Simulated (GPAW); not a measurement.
**Angle-resolved view of the (100) face of fcc Ag (6-atom slab)**

Wanted: the bands by layer, the work function or ionisation potential, and valence spectra of the (100) face of fcc Ag (6-atom slab). Spin–orbit coupling is left out of the bands unless a step names it.

What experiments report for this system:
- Work function, bare Ag(001) substrate: 4.36 eV (photoemission secondary electron cut-off; sputtered and annealed single crystal in UHV). “Tunable Energy Level Alignment in the Multilayers of Carboxylic Acids on Silver”, 2022, arxiv:2204.02141.
- Work function, clean Ag(100): 4.64 eV (photoelectric measurement; bulk silver surface, earlier work; Literature value quoted for comparison). Quoted in “Spatial inhomogeneity and temporal dynamics of a 2D electron gas in interaction with a 2D adatom gas”, 2016, arxiv:1610.05007.
- Work function, clean Ag(100) surface: 4.38 eV (secondary electron cutoff, synchrotron photoelectron spectroscopy; single crystal cleaned by Ar+ sputtering and annealing in UHV). “Robust Dipolar Layers between Organic Semiconductors and Silver for Energy-Level Alignment”, 2024, pmc:11009919.

Program: GPAW 26.7.0. Level of theory: DFT, PBEsol, PAW datasets of GPAW, plane waves, scalar-relativistic. Results are calculated unless marked as measured.

Report form: the programs' logs are mostly left out.

## (1) Starting point

Symmetry: Fm-3m, No. 225, cubic system. Conventional cell: a = 4.085 Å, b = 4.085 Å, c = 4.085 Å, α = 90.00°, β = 90.00°, γ = 90.00°. Nearest to Ag lie 12 Ag at 2.89 Å.

Structure file:

```xyz
1
Lattice="0.0000 2.0427 2.0427 2.0427 0.0000 2.0427 2.0427 2.0427 0.0000" Properties=species:S:1:pos:R:3 pbc="T T T"
Ag    0.0000    0.0000    0.0000
```

## (2) The crystal that the slab is cut from

The crystal itself, as given and without relaxation, is the reference for what the surface changes.

The input, run.py:

```python
import json
import numpy as np
from ase import Atoms
from ase.parallel import paropen
from gpaw import GPAW, PW, FermiDirac, Mixer, MixerDif, setup_paths

setup_paths.insert(0, '.')
atoms = Atoms(['Ag'],
              cell=[[0.0, 2.04275, 2.04275], [2.04275, 0.0, 2.04275], [2.04275, 2.04275, 0.0]],
              scaled_positions=[[0.0, 0.0, 0.0]],
              pbc=(True, True, True))
params = dict(mode=PW(420),
              xc='PBEsol',
              kpts={'size': (10, 10, 10), 'gamma': True},
              occupations=FermiDirac(0.05),
              nbands=-4,
              maxiter=200,
              txt='gs.txt')
atoms.calc = calc = GPAW(**params)
atoms.get_potential_energy()
ef = calc.get_fermi_level()
nk, ns = len(calc.get_ibz_k_points()), calc.get_number_of_spins()
out = dict(free=atoms.get_potential_energy(force_consistent=True), ef=ef, nel=calc.get_number_of_electrons(), cell=atoms.cell[:], frac=atoms.get_scaled_positions(wrap=False),
           eig=[[calc.get_eigenvalues(k, s) for k in range(nk)] for s in range(ns)], forces=atoms.get_forces(apply_constraint=False))
with paropen('out.json', 'w') as f:
    json.dump(out, f, default=lambda a: a.tolist())
```

The run is started by

```sh
> gpaw-setup -f PBEsol Ag > setup.log
> OMP_NUM_THREADS=1 mpirun -n 8 gpaw python run.py > run.log
```

It took 4 s on 8 MPI ranks of Arm Neoverse V1, shared host.

Numbers from this step:

```
free energy  : -3.412 eV
Fermi energy : 8.027 eV
```

## (3) Relaxation

System of this step: Ag. The cell holds 6 atoms: 6 Ag. Its edges and angles: a = 2.889 Å, b = 4.085 Å, c = 23.214 Å, α = 90.0°, β = 90.0°, γ = 135.0°. It derives from Ag. How the cell was made: stoichiometric; both faces alike. Regions: L1, 1 atom (1 Ag); L2, 1 atom (1 Ag); L3, 1 atom (1 Ag); mid, 1 atom (1 Ag); rest, 2 atoms (2 Ag). Vacuum lies along c.

Levels and vacuum steps follow bond lengths, so the atoms are relaxed first. 2 atoms are held to stand for the bulk.

The input, run.py:

```python
import json
import numpy as np
from ase import Atoms
from ase.parallel import paropen
from gpaw import GPAW, PW, FermiDirac, Mixer, MixerDif, setup_paths
from ase.constraints import FixAtoms
from ase.optimize import BFGS

setup_paths.insert(0, '.')
atoms = Atoms(['Ag', 'Ag', 'Ag', 'Ag', 'Ag', 'Ag'],
              cell=[[2.888885, 0.0, 0.0], [-2.888885, 2.888885, 0.0], [0.0, 0.0, 23.21375]],
              scaled_positions=[[1.0, 1.0, 0.719994], [1.0, 0.5, 0.631996], [1.0, 1.0, 0.543999], [1.0, 0.5, 0.456001], [1.0, 1.0, 0.368004], [1.0, 0.5, 0.280006]],
              pbc=(True, True, True))
params = dict(mode=PW(420),
              xc='PBEsol',
              kpts={'size': (14, 14, 1), 'gamma': True},
              occupations=FermiDirac(0.05),
              nbands=-8,
              maxiter=200,
              txt='gs.txt',
              mixer=Mixer(0.05, 8, 80))
atoms.set_constraint(FixAtoms([2, 3]))
atoms.calc = calc = GPAW(**params)
opt = BFGS(atoms, trajectory='relax.traj', logfile='relax.log')
done = opt.run(fmax=0.03, steps=45)
atoms.get_potential_energy()
ef = calc.get_fermi_level()
nk, ns = len(calc.get_ibz_k_points()), calc.get_number_of_spins()
out = dict(free=atoms.get_potential_energy(force_consistent=True), ef=ef, nel=calc.get_number_of_electrons(), cell=atoms.cell[:], frac=atoms.get_scaled_positions(wrap=False),
           eig=[[calc.get_eigenvalues(k, s) for k in range(nk)] for s in range(ns)], forces=atoms.get_forces(apply_constraint=False), done=bool(done))
out['v'] = calc.get_electrostatic_potential().mean(axis=(0, 1))
with paropen('out.json', 'w') as f:
    json.dump(out, f, default=lambda a: a.tolist())
```

It took 8.5 min on 8 MPI ranks; 68 min of CPU time.

Step by step:

| step | energy less that of the first step (eV) | largest force (eV/Å) |
| --- | --- | --- |
| 1 | 0.0000 | 0.2595 |
| 2 | -0.0022 | 0.2438 |
| 3 | -0.0145 | 0.1834 |
| 4 | -0.0156 | 0.1352 |
| 5 | -0.0168 | 0.0804 |
| 6 | -0.0191 | 0.0919 |
| 7 | 0.0766 | 0.7860 |
| 8 | -0.0259 | 0.0687 |
| 9 | -0.0267 | 0.0591 |
| 10 | -0.0262 | 0.0282 |

The atoms that moved most (Å):

| atom | dx | dy | dz | length |
| --- | --- | --- | --- | --- |
| Ag6 | 0.000 | 0.000 | 0.147 | 0.147 |
| Ag1 | 0.000 | 0.000 | -0.146 | 0.146 |
| Ag5 | 0.000 | 0.000 | 0.057 | 0.057 |
| Ag2 | 0.000 | 0.000 | -0.056 | 0.056 |

The relaxed structure:

```cif
data_structure
_symmetry_space_group_name_H-M 'P 1'
_symmetry_Int_Tables_number 1
_cell_length_a 2.8889
_cell_length_b 4.0855
_cell_length_c 23.2138
_cell_angle_alpha 90.000
_cell_angle_beta 90.000
_cell_angle_gamma 135.000
_cell_volume 193.73
loop_
_atom_site_label
_atom_site_type_symbol
_atom_site_fract_x
_atom_site_fract_y
_atom_site_fract_z
_atom_site_occupancy
Ag1 Ag 0.00000 0.00000 0.71369 1
Ag2 Ag 0.00000 0.50000 0.62956 1
Ag3 Ag 0.00000 0.00000 0.54400 1
Ag4 Ag 0.00000 0.50000 0.45600 1
Ag5 Ag 0.00000 0.00000 0.37045 1
Ag6 Ag 0.00000 0.50000 0.28633 1
```

This step gave:

| Quantity | Value |
| --- | --- |
| free energy | -19.40 eV |
| Fermi energy | 2.273 eV |
| work function, upper face | 4.350 eV |
| work function, lower face | 4.350 eV |

The relaxation ends 4.4 meV an atom lower, with a reported largest force of 0.028 eV/Å.

## (4) Bands by layer

The main run: bands along the zone's path, each state's share in the top and middle regions, the DOS and the planar potential.

The input, run.py:

```python
import json
import numpy as np
from ase import Atoms
from ase.parallel import paropen
from gpaw import GPAW, PW, FermiDirac, Mixer, MixerDif, setup_paths

setup_paths.insert(0, '.')
atoms = Atoms(['Ag', 'Ag', 'Ag', 'Ag', 'Ag', 'Ag'],
              cell=[[2.888885, 0.0, 0.0], [-2.888885, 2.888885, 0.0], [0.0, 0.0, 23.21375]],
              scaled_positions=[[1.0, 1.0, 0.713692], [1.0, 0.5, 0.629565], [1.0, 1.0, 0.543999], [1.0, 0.5, 0.456001], [1.0, 1.0, 0.37045], [1.0, 0.5, 0.286333]],
              pbc=(True, True, True))
params = dict(mode=PW(420),
              xc='PBEsol',
              kpts={'size': (18, 18, 1), 'gamma': True},
              occupations=FermiDirac(0.05),
              nbands=-8,
              maxiter=200,
              txt='gs.txt',
              mixer=Mixer(0.05, 8, 80))
atoms.calc = calc = GPAW(**params)
atoms.get_potential_energy()
ef = calc.get_fermi_level()
nk, ns = len(calc.get_ibz_k_points()), calc.get_number_of_spins()
out = dict(free=atoms.get_potential_energy(force_consistent=True), ef=ef, nel=calc.get_number_of_electrons(), cell=atoms.cell[:], frac=atoms.get_scaled_positions(wrap=False),
           eig=[[calc.get_eigenvalues(k, s) for k in range(nk)] for s in range(ns)], forces=atoms.get_forces(apply_constraint=False))
out['v'] = calc.get_electrostatic_potential().mean(axis=(0, 1))
out['site_potential'] = calc.get_atomic_electrostatic_potentials()
dos = calc.dos(shift_fermi_level=False)
e = ef + np.arange(-30, 12, 0.05)
out['e'], out['dos'] = e - ef, dos.raw_dos(e, width=0.15)
kpts = [[0.5, 0.0, 0.0], [0.458333, 0.0, 0.0], [0.416667, 0.0, 0.0], [0.375, 0.0, 0.0], ..., [0.027778, 0.027778, 0.0]]  # list cut here
bands = calc.fixed_density(kpts=kpts, symmetry='off', txt='bands.txt', convergence={'bands': -2})
out['band_e'] = [[bands.get_eigenvalues(k, s) for k in range(len(kpts))] for s in range(ns)]
bands.write('bands.gpw', mode='all')
with paropen('out.json', 'w') as f:
    json.dump(out, f, default=lambda a: a.tolist())
```

Elapsed: 2.2 min, on 8 MPI ranks; 17 min of CPU time.

This step gave:

```
Fermi energy              : 2.226 eV
work function, upper face : 4.399 eV
work function, lower face : 4.399 eV
DOS at the Fermi level    : 1.693 states/eV/cell
```

A(k,E), total over k along the path and E. Zero: Fermi level.

Ten even steps from '0' (0.0 eV⁻¹) to '9' (16.3 eV⁻¹), each cell a mean:
```
010000010000000000100000000000
000000000000001000010000000000
000000010000101000000000100000
000000000000111000100000000001
000000000000011100000000000001
001000000000240000000000000003
000000010000001110000000000000
000000000000100000000000000000
000000000000000010000000000000
200001000001000000000001000010
973222465344333322443334654443
578425655545556556545446555455
446986777754443478534567777544
002466444464333642576654444643
222357634798777543345786347987
002542344336877433335543433368
444785211122333543345532121223
457534334432112577775453344321
652011344333333101100113442333
100001100110000000000011001100
000000011100000000000000101000
000000001000000000000000010000
```
Columns: k along the path (Å⁻¹) from 0 to 6.14 (not evenly spaced); rows upwards: E (eV) from -7.7 to 1.71.

A(k,E), top over k along the path and E. Zero: Fermi level.

Ten even steps from '_' (0.02 eV⁻¹) to '@' (5.14 eV⁻¹), each cell a mean:
```
__..__________..________________..__..__________..__________
________..__..______________..________..______..____________
______________....______..__..__________________..__________
________________________..::..______..____________________..
__________________..____........____________________..____..
____....________________::--______..______..______________::
______________....__________......______________..__________
____________________..__..______________..__________________
________..______________________..________..____________..__
--..______....________..______________________..________..__
%%##--::::::==##**==++====------::--====------++##**==++====
**@@@@==--**##******++******##**++##******++**********++****
++==##@@@@**########++====++--++@@@@##==++****########++==++
__..::==##**========##==------**==::++######**======++**==--
::::--==**%%##==++##@@@@@@@@##++--------++##%%**==++%%@@@@@@
__..--++==::--====----++######======----++++----==------**##
++++==##@@++--......::::------++++====++**++--::......::::--
++++##==--========++==::::::--++**####**++==++======++==::::
++==::____..::==--::--------::..__....____....--==--::------
__________....____....______________________....____..______
______________....______________________________....________
____________________________________________________________
```
Columns: k along the path (Å⁻¹) from 0 to 6.14 (not evenly spaced); rows upwards: E (eV) from -7.7 to 1.71.

A(k,E), middle over k along the path and E. Zero: Fermi level.

Values in eV⁻¹, 12 rows by 16 columns, each cell a mean:
```
0.3 0.2 0.1 0.2 0.2 0.1 0.1 0.1 0.4 0.3 0.5 0.1 0.2 0.2 0.1 0.1
0.2 0.2 0.1 0.1 0.1 0.1 0.3 0.4 0.1 0.3 0.5 0.2 0.1 0.1 0.1 0.3
0.0 0.2 0.1 0.1 0.0 0.1 0.9 1.2 0.3 0.2 0.2 0.1 0.1 0.0 0.1 0.9
0.0 0.2 0.3 0.2 0.3 0.2 0.4 0.8 0.2 0.3 0.3 0.3 0.2 0.3 0.2 0.4
0.1 0.3 0.2 0.2 0.1 0.2 0.5 0.1 0.6 0.2 0.2 0.2 0.2 0.1 0.2 0.5
3.4 0.9 0.8 1.2 1.5 1.3 1.4 1.2 1.0 1.2 1.6 1.1 1.3 1.5 1.3 1.4
2.7 3.8 2.4 3.5 3.5 2.8 2.5 2.2 2.2 3.1 1.6 2.4 3.3 3.5 2.8 2.5
0.9 1.5 3.5 3.0 2.3 3.5 2.3 2.4 3.1 2.2 3.7 3.5 2.9 2.3 3.5 2.3
1.1 2.5 3.1 2.3 2.4 2.8 4.0 3.9 2.3 1.9 1.8 2.9 2.3 2.4 2.8 4.0
2.1 3.3 2.6 1.9 1.5 1.8 1.3 1.3 3.2 3.5 3.4 2.6 1.9 1.5 1.8 1.3
2.0 0.3 0.5 1.2 1.6 1.1 1.3 1.2 0.2 0.2 0.2 0.6 1.2 1.6 1.1 1.3
0.1 0.0 0.0 0.6 0.6 0.3 0.0 0.0 0.0 0.0 0.0 0.0 0.6 0.6 0.3 0.0
```
Columns: k along the path (Å⁻¹) from 0 to 6.14 (not evenly spaced); rows upwards: E (eV) from -7.7 to 1.71.

Peaks of A(k,E) at the labelled points: for each region the eleven nearest the zero at most, each over 6 % of that point's highest, and the highest may be left out; weight and spread sum the levels within three half widths or 0.3 eV, so near peaks share levels. Peaks of the spectral function, the first 40 of 150 rows:

| point | weight on | E (eV) | A (1/eV) | weight near the peak | rms spread of levels (eV) |
| --- | --- | --- | --- | --- | --- |
| (½,0) | total | -5.52 | 13.54 | 4 | 0.136 |
| (½,0) | total | -5.26 | 13.07 | 4 | 0.136 |
| (½,0) | total | -4.46 | 12.99 | 2 | 0 |
| (½,0) | total | -3.54 | 25.54 | 4 | 0.003 |
| (½,0) | total | -3.2 | 14.5 | 4 | 0.112 |
| (½,0) | total | -2.98 | 16.95 | 10 | 0.179 |
| (½,0) | total | -2.88 | 18.39 | 8 | 0.108 |
| (½,0) | total | -2.74 | 21.29 | 10 | 0.175 |
| (½,0) | total | -2.46 | 13.98 | 4 | 0.117 |
| (½,0) | top | -5.52 | 5.381 | 1.443 | 0.136 |
| (½,0) | top | -5.26 | 4.221 | 1.443 | 0.136 |
| (½,0) | top | -4.46 | 4.232 | 0.651 | 0 |
| (½,0) | top | -3.54 | 8.616 | 1.351 | 0.003 |
| (½,0) | top | -3.2 | 6.392 | 1.509 | 0.109 |
| (½,0) | top | -2.98 | 5.172 | 3.119 | 0.179 |
| (½,0) | top | -2.86 | 5.774 | 2.2 | 0.092 |
| (½,0) | top | -2.76 | 7.482 | 3.2 | 0.194 |
| (½,0) | top | -2.46 | 6.646 | 1.005 | 0.016 |
| (½,0) | middle | -5.92 | 2.856 | 1.026 | 0.07 |
| (½,0) | middle | -5.52 | 2.781 | 1.114 | 0.13 |
| (½,0) | middle | -5.26 | 4.631 | 1.114 | 0.13 |
| (½,0) | middle | -4.46 | 4.523 | 0.698 | 0 |
| (½,0) | middle | -3.54 | 8.31 | 1.299 | 0.003 |
| (½,0) | middle | -3.2 | 1.717 | 0.983 | 0.083 |
| (½,0) | middle | -2.98 | 6.611 | 3.763 | 0.143 |
| (½,0) | middle | -2.88 | 6.884 | 3.6 | 0.119 |
| (½,0) | middle | -2.7 | 13.27 | 3.6 | 0.119 |
| Γ | total | -3.82 | 12.65 | 7 | 0.139 |
| Γ | total | -3.74 | 13.22 | 9 | 0.189 |
| Γ | total | -3.66 | 15.27 | 8 | 0.174 |
| Γ | total | -3.48 | 15.81 | 6 | 0.132 |
| Γ | total | -3.36 | 9.789 | 5 | 0.169 |
| Γ | total | -3.12 | 10.27 | 7 | 0.15 |
| Γ | total | -2.98 | 23.54 | 8 | 0.127 |
| Γ | total | -2.74 | 14.54 | 7 | 0.107 |
| Γ | total | -1.24 | 6.22 | 1 | 0 |
| Γ | total | 0.58 | 6.376 | 1 | 0 |
| Γ | total | 1.58 | 6.344 | 1 | 0 |
| Γ | top | -4.5 | 5.548 | 1.616 | 0.125 |
| Γ | top | -4 | 4.808 | 1.505 | 0.099 |

From the Fermi level. Planar mean, electrostatic potential against z:

| z (Å) | planar mean, electrostatic potential (eV) |
| --- | --- |
| 0.0 | 4.40 |
| 0.5 | 4.40 |
| 1.0 | 4.40 |
| 1.5 | 4.40 |
| 2.0 | 4.40 |
| 2.5 | 4.40 |
| 3.0 | 4.40 |
| 3.5 | 4.39 |
| 4.0 | 4.36 |
| 4.5 | 4.25 |
| 5.0 | 3.85 |
| 5.5 | 2.37 |
| 6.0 | -3.59 |
| 6.5 | -15.9 |
| 7.0 | -11.3 |
| 7.5 | -1.75 |
| 8.0 | -5.36 |
| 8.5 | -17.0 |
| 9.0 | -10.2 |
| 9.5 | -1.37 |
| 10.0 | -5.56 |
| 10.5 | -16.9 |
| 11.0 | -9.74 |
| 11.5 | -0.904 |
| 12.0 | -4.52 |
| 12.5 | -16.4 |
| 13.0 | -10.9 |
| 13.5 | -1.51 |
| 14.0 | -4.93 |
| 14.5 | -16.7 |
| 15.0 | -10.7 |
| 15.5 | -1.63 |
| 16.0 | -5.88 |
| 16.5 | -16.9 |
| 17.0 | -8.96 |
| 17.5 | 0.755 |
| 18.0 | 3.45 |
| 18.5 | 4.14 |
| 19.0 | 4.33 |
| 19.5 | 4.38 |
| 20.0 | 4.39 |
| 20.5 | 4.40 |
| 21.0 | 4.40 |
| 21.5 | 4.40 |
| 22.0 | 4.40 |
| 22.5 | 4.40 |
| 23.0 | 4.40 |

The DOS has structure finer than the step of the table below, so its rows give means over 0.5 eV, whole bins alone (the curve runs from -9 to 4.4 eV). Peaks (eV: height): -5.90: 16.6, -4.50: 22.5, -3.00: 22.3.

The DOS by E, zero at the Fermi level; means over each step:

| E (eV) | DOS (states/eV/cell) |
| --- | --- |
| -8.5 | 0 |
| -8.0 | 0.0287 |
| -7.5 | 0.291 |
| -7.0 | 0.627 |
| -6.5 | 3.20 |
| -6.0 | 13.9 |
| -5.5 | 14.4 |
| -5.0 | 14.6 |
| -4.5 | 19.6 |
| -4.0 | 17.0 |
| -3.5 | 18.8 |
| -3.0 | 18.8 |
| -2.5 | 4.04 |
| -2.0 | 1.33 |
| -1.5 | 1.43 |
| -1.0 | 1.42 |
| -0.5 | 1.65 |
| 0.0 | 1.67 |
| 0.5 | 1.66 |
| 1.0 | 1.74 |
| 1.5 | 1.81 |
| 2.0 | 1.85 |
| 2.5 | 1.41 |
| 3.0 | 2.22 |
| 3.5 | 2.23 |
| 4.0 | 1.80 |

Electrostatic potential energy averaged over the atom's compensation charge by atom:

| atom | electrostatic potential energy averaged over the atom's compensation charge (eV) |
| --- | --- |
| Ag1 | -80.4 |
| Ag2 | -80.9 |
| Ag3 | -80.9 |
| Ag4 | -80.9 |
| Ag5 | -80.9 |
| Ag6 | -80.4 |

[end of part 1 of 2]

[Logs are printed without paths, hosts, clocks, repeated set-up lines and the standing remarks that a program may print on its own settings, such as how far it seeks lower states.]

[Hosts, paths, dates, database ids (printed as entryN), source tags and the programs' standing remarks are cut or masked in the printed files.]

[Maps of the electrostatic potential energy from the unnamed code leave out the sawtooth potential of an applied field or a dipole correction, so their vacuum need not be flat; work functions include it.]
